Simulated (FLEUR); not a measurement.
# Energy mapping worked by hand: GdS

Can a spin model with one coupling foretell the energy of a further order of GdS?

Method: PBE with U = 6.7 eV, J = 0.7 eV on Gd f; all-electron FLAPW, Dirac cores, scalar-relativistic bands, in FLEUR MaX-R8.1.

## (1) The structure

Symmetry: Fm-3m, No. 225, cubic system. Conventional cell: a = 5.591 Å, b = 5.591 Å, c = 5.591 Å, α = 90.00°, β = 90.00°, γ = 90.00°. Nearest to Gd lie 6 S at 2.80 Å. Nearest to S lie 6 Gd at 2.80 Å. Farther neighbours and most contacts between anions are not listed.

The cell comes from a database of computed structures and need not be the stable phase.

## (2) The parallel order

All energies count from this run. The U counters the self-interaction that shrinks the moments of a localised shell.

The file n_mmp_mat seeds the f occupations with whole cubic orbitals by Hund's first rule, so that the U acts from the first pass. inpgen writes inp.xml from crystal.txt; cutoffs, mixing, functional, smearing and local orbitals are then set in the file. The k list default-1 (kpts.xml, not shown) is a Γ-centred 6×6×6 mesh; where the ranks do not divide the number of points, some are split in two of half the weight.

The input, inp.xml:

```
<?xml version="1.0" encoding="UTF-8" standalone="no"?>
<fleurInput fleurInputVersion="0.39">
   <comment>
      GdS
   </comment>
   <calculationSetup>
      <cutoffs Kmax="3.69" Gmax="11.1" GmaxXC="11.1" numbands="0"/>
      <scfLoop itmax="130" minDistance="0.0001" maxIterBroyd="15" imix="Anderson" alpha="0.05" precondParam="0.0" spinf="2.0" sdNocoIR="T"/>
      <coreElectrons ctail="T" frcor="F" kcrel="0" coretail_lmax="0"/>
      <xcFunctional name="pbe" relativisticCorrections="F"/>
      <magnetism jspins="2"/>
      <soc l_soc="F" theta="0.0" phi="0.0" spav="F"/>
      <expertModes spex="0" secvar="F"/>
      <geometryOptimization l_f="F" forcealpha="1.0" forcemix="BFGS" epsdisp="0.00001" epsforce="0.00001"/>
      <ldaU l_linMix="F" mixParam="0.05" spinf="1.0"/>
   </calculationSetup>
   <cell>
      <bzIntegration valenceElectrons="24.0" mode="hist" fermiSmearingEnergy="0.00183747">
         <kPointListSelection listName="default-1"/>
         <xi:include xmlns:xi="http://www.w3.org/2001/XInclude" href="kpts.xml"> </xi:include>
      </bzIntegration>
      <xi:include xmlns:xi="http://www.w3.org/2001/XInclude" href="sym.xml"> </xi:include>
      <bulkLattice scale="1.0">
         <bravaisMatrix>
            <row-1>    0.0000000000000000     5.2829153233779733     5.2829153233779733</row-1>
            <row-2>    5.2829153233779733     0.0000000000000000     5.2829153233779733</row-2>
            <row-3>    5.2829153233779733     5.2829153233779733     0.0000000000000000</row-3>
         </bravaisMatrix>
      </bulkLattice>
   </cell>
   <atomSpecies>
      <species name="Gadolinium7.000" element="Gd" atomicNumber="64">
         <mtSphere radius="2.8" gridPoints="925" logIncrement="0.014"/>
         <atomicCutoffs lmax="10" lnonsphr="8"/>
         <electronConfig flipSpins="F">
            <coreConfig>(1s1/2) (2s1/2) (2p1/2) (2p3/2) (3s1/2) (3p1/2) (3p3/2) (4s1/2) (3d3/2) (3d5/2) (4p1/2) (4p3/2) (4d3/2) (4d5/2)</coreConfig>
            <valenceConfig>(5s1/2) (5p1/2) (5p3/2) (6s1/2) (4f5/2) (4f7/2) (5d3/2) (5d5/2)</valenceConfig>
            <stateOccupation state="(4f5/2)" spinUp="2.5" spinDown="0.5"/>
            <stateOccupation state="(4f7/2)" spinUp="4.0" spinDown="0.0"/>
            <stateOccupation state="(5d3/2)" spinUp="0.4" spinDown="0.0"/>
            <stateOccupation state="(5d5/2)" spinUp="0.6" spinDown="0.0"/>
         </electronConfig>
         <energyParameters s="6" p="6" d="5" f="4"/>
         <ldaU l="3" U="6.7" J="0.7" l_amf="F"/>
         <lo type="SCLO" l="0" n="5" eDeriv="0"/>
         <lo type="SCLO" l="1" n="5" eDeriv="0"/>
      </species>
      <species name="Sulfur (S)" element="S" atomicNumber="16">
         <mtSphere radius="2.03" gridPoints="671" logIncrement="0.017"/>
         <atomicCutoffs lmax="8" lnonsphr="6"/>
         <electronConfig flipSpins="F">
            <coreConfig>(1s1/2) (2s1/2) (2p1/2) (2p3/2)</coreConfig>
            <valenceConfig>(3s1/2) (3p1/2) (3p3/2)</valenceConfig>
            <stateOccupation state="(3p1/2)" spinUp="0.666667" spinDown="0.666667"/>
            <stateOccupation state="(3p3/2)" spinUp="1.333333" spinDown="1.333333"/>
         </electronConfig>
         <energyParameters s="3" p="3" d="3" f="4"/>
      </species>
   </atomSpecies>
   <atomGroups>
      <atomGroup species="Gadolinium7.000">
         <relPos label="                   1">.0000000000 .0000000000 .0000000000</relPos>
         <force calculate="T" relaxXYZ="TTT"/>
      </atomGroup>
      <atomGroup species="Sulfur (S)">
         <relPos label="                   2">1.000/2.000 1.000/2.000 1.000/2.000</relPos>
         <force calculate="T" relaxXYZ="TTT"/>
      </atomGroup>
   </atomGroups>
   <output dos="F" band="F" slice="F">
      <bandDOS minEnergy="-.5*Htr" maxEnergy="0.5*Htr" sigma="0.015" storeEVData="T"/>
      <plotting iplot="0" polar="F">
         <plot TwoD="T" vec1="  1.0  0.0  0.0" vec2="  0.0  1.0  0.0" vec3="  0.0  0.0  1.0" zero="  0.0  0.0  0.0" file="plot"/>
      </plotting>
      <moessbauerParams electricFieldGradient="F" isomerShift="F" coreHyperfine="F" valenceHyperfine="F"/>
   </output>
</fleurInput>
```

The input, crystal.txt:

```
GdS
&input film=F cartesian=F /
0.00000000000  2.79559839630  2.79559839630
2.79559839630  0.00000000000  2.79559839630
2.79559839630  2.79559839630  0.00000000000
1.8897261246
1.0 1.0 1.0

2
64 0.00000000000  0.00000000000  0.00000000000 : 7.000
16 0.50000000000  0.50000000000  0.50000000000

&kpt div1=6 div2=6 div3=6 gamma=T /
```

Run with:

```console
OMP_NUM_THREADS=1 inpgen -f crystal.txt > inpgen.log  # inp.xml is then edited as shown
OMP_NUM_THREADS=1 mpirun -n 4 fleur_MPI > fleur.log
```

Log:

```text
Welcome to FLEUR        (www.flapw.de)
      MaX-Release 8.1          (www.max-centre.eu)

 ========== k-point set info ==========
 Selected k-point list: default-1
 k-point list type: mesh
 6 x 6 x 6
 Number of k points: 16

 [... set-up left out ...]
 Iteration:     1   Distance:      23.64088302 me/bohr^3
 Iteration:     2   Distance:      22.59997544 me/bohr^3
 Iteration:     3   Distance:       7.23493815 me/bohr^3
 Iteration:     4   Distance:       3.40373165 me/bohr^3
 Iteration:     5   Distance:       1.40998169 me/bohr^3
[...]
[... left out ...]
            <freeEnergy value="-11679.8975048193"/>
            <extrapolationTo0K value="-11679.8974260085"/>
         </totalEnergy>
         [... left out ...]
         <ldaUDensityMatrixConvergence>
            <distance spin="1" distance="0.000000"/>
            <distance spin="2" distance="0.000001"/>
         </ldaUDensityMatrixConvergence>
         <densityConvergence units="me/bohr^3">
            <chargeDensity spin="1" distance="0.0000373646"/>
            <chargeDensity spin="2" distance="0.0000239186"/>
            <overallChargeDensity distance="0.0000402422"/>
            <spinDensity distance="0.0000481351"/>
         </densityConvergence>
      </iteration>
```

Elapsed: 9.7 s, on 4 MPI ranks of Intel Xeon Platinum 8488C (Sapphire Rapids), shared host; peak memory 0.21 GiB.

Spin moment in the muffin-tin sphere by atom:

```
atom  spin moment in the muffin-tin sphere (μB)
 Gd1                                       7.06
  S2                                      -0.04
```

Numbers from this step:

* free energy: -317826.2023 eV
* program's band gap on this mesh (in a metal only a level spacing): 0 eV
* magnetization: 7.080 μB
* final state: ferromagnetic

After 15 cycles the largest moment stands at 7.06 μB.

## (3) The orders used for the fit

The other orders were run with the same settings, on meshes that hold the same points. Free energies are divided by the number of Gd atoms; q is in fractions of the reciprocal vectors of the first run's cell.

```
            order  atoms   mesh  free energy (eV)     eV per Gd  largest moment (μB)
              F +      2  6×6×6      -317826.2023  -317826.2023                 7.06
AF q=(0,0,1/2) +-      4  6×6×3      -635652.4606  -317826.2303                 7.16
```

## (4) Counting neighbours

With E = −Σ J e_i·e_j over ordered pairs of unit vectors, turning a neighbour from parallel to opposed costs 2J a Gd atom. So an order lies 2 Σ n J over the parallel one, n being the opposed neighbours in each shell.

```
shell  distance (Å)  neighbours  opposed in AF q=(0,0,1/2) +-  opposed in AF q=(0,1/2,1/2) +-
   J1          3.95          12                             6                               8
   J2          5.59           6                             6                               0
```

Only J1 is kept.

## (5) Solving

```
2 × 6 × J1 = -28.0 meV    (AF q=(0,0,1/2) +-)
J1 = -2.33 meV
```

## (6) The test

The couplings now give the orders that were left out:

```
2 × 8 × (-2.33) = -37.3 meV    (AF q=(0,1/2,1/2) +-)
```

The runs themselves:

```
              order  atoms   mesh  free energy (eV)     eV per Gd  largest moment (μB)  over the parallel order (meV)  foretold (meV)
AF q=(0,1/2,1/2) +-      4  6×3×6      -635652.4253  -317826.2127                 7.10                          -10.3           -37.3
```

## (7) One more shell

One try is to add the next shell, though changing moments can also cause the miss. Both differences then fix both couplings, and no order is left for a test.

```
2 × 6 × J1 + 2 × 6 × J2 = -28.0 meV    (AF q=(0,0,1/2) +-)
2 × 8 × J1 = -10.3 meV    (AF q=(0,1/2,1/2) +-)
J1 = -0.64 meV
J2 = -1.69 meV
```

## (8) What came out

```json
{
 "effective coupling of the reversed pairs, counted on J1 (Gd–Gd at 3.95 Å)": "-2.33 meV",
 "largest miss on the orders left out": "27 meV",
 "J1 with two shells": "-0.64 meV",
 "J2 with two shells": "-1.69 meV"
}
```

**Reading.** The model misses the order left out by 27 meV, 96 % of the largest distance from the parallel order, so it fails: these couplings alone don't describe the crystal. With the next shell added the couplings are J1 = -0.64 and J2 = -1.69 meV, untested. The largest moments of the orders differ by 1.3 % of the greatest. One difference fixes one number: it sums all reversed shells and need not be the coupling of the nearest one, even in sign. The f shell is half filled, so the spin-only picture is fair.

[Logs and program files are shortened in this print: banners, set-up blocks, solver, clock and traceback lines can be left out without a mark of their own.]

[Logs are printed without paths, hosts, clocks, repeated set-up lines and the standing remarks that a program may print on its own settings, such as how far it seeks lower states.]

[Hosts, paths, dates, database ids (printed as entryN), source tags and the programs' standing remarks are cut or masked in the printed files.]

[Where a cell is said to come from a database of computed structures, the database is the Materials Project.]
